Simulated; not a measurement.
Planning a run of the program on ZrO2 (P2_1/c). The input:

```yaml
crystal:
  lattice:
    - [5.1543377658, 0.0, -0.0111624966]
    - [0.0, 5.2256877603, 0.0]
    - [-0.8600833949, 0.0, 5.2616524649]
  atoms:
    - { symbol: Zr, position: [0.2761453907, 0.0421209668, 0.2097595907] }
    - { symbol: Zr, position: [0.7238546093, 0.5421209668, 0.2902404093] }
    - { symbol: Zr, position: [0.7238546093, 0.9578790332, 0.7902404093] }
    - { symbol: Zr, position: [0.2761453907, 0.4578790332, 0.7097595907] }
    - { symbol: O, position: [0.449683197, 0.7572625278, 0.4778114586] }
    - { symbol: O, position: [0.550316803, 0.2572625278, 0.0221885414] }
    - { symbol: O, position: [0.550316803, 0.2427374722, 0.5221885414] }
    - { symbol: O, position: [0.449683197, 0.7427374722, 0.9778114586] }
    - { symbol: O, position: [0.0687822762, 0.3327405563, 0.3447566787] }
    - { symbol: O, position: [0.9312177238, 0.8327405563, 0.1552433213] }
    - { symbol: O, position: [0.9312177238, 0.6672594437, 0.6552433213] }
    - { symbol: O, position: [0.0687822762, 0.1672594437, 0.8447566787] }
kpoints:
  mp_grid: { grid: [4, 4, 4] }
hamiltonian:
  xc: r2scan
scf:
  occupations: { method: fixed }
gw:
  n_empty_bands: 361
  ecut_chi: 108
  qp_bands: [v4, c4]
  qp_kpoints: band_edges
  screening: { model: contour_deformation }
```

```sh
dft run input.yaml --threads 3 --pin off --max-ram 92160MiB --backend cuda --events-out ev --progress --plain --runs-dir out --devices 1 --max-vram 13GiB
```

**Question.** Estimate wall time and host memory on 1 × NVIDIA H100 80GB HBM3 (shared by 6 runs) with 3 threads of AMD EPYC 7R13 (Zen 3), shared host.

It took 2.1 min; on shared hardware allow 63 s to 4.2 min. Peak host memory was 2.6 GiB. The sizes that set the cost: 3633 plane waves a state, 30 irreducible k points, 409 bands summed, 367 plane waves in the screening and 8 SCF cycles.

The screening grows as filled bands × empty bands × pairs of k points, times the square of the screening basis for the matrix.

[Paths, hosts, dates, memory and timing lines, banners, echoed tables and standing remarks are left out of the program output.]

[Logs are printed without paths, hosts, clocks, repeated set-up lines and the standing remarks that a program may print on its own settings, such as how far it seeks lower states.]

[Runs of the session that timed out or met a known fault of the program may be left out.]

[Cells called generated may have been cut or substituted from an entry of the Crystallography Open Database or the Materials Project.]

[Hosts, paths, dates, database ids (printed as entryN), source tags and the programs' standing remarks are cut or masked in the printed files.]
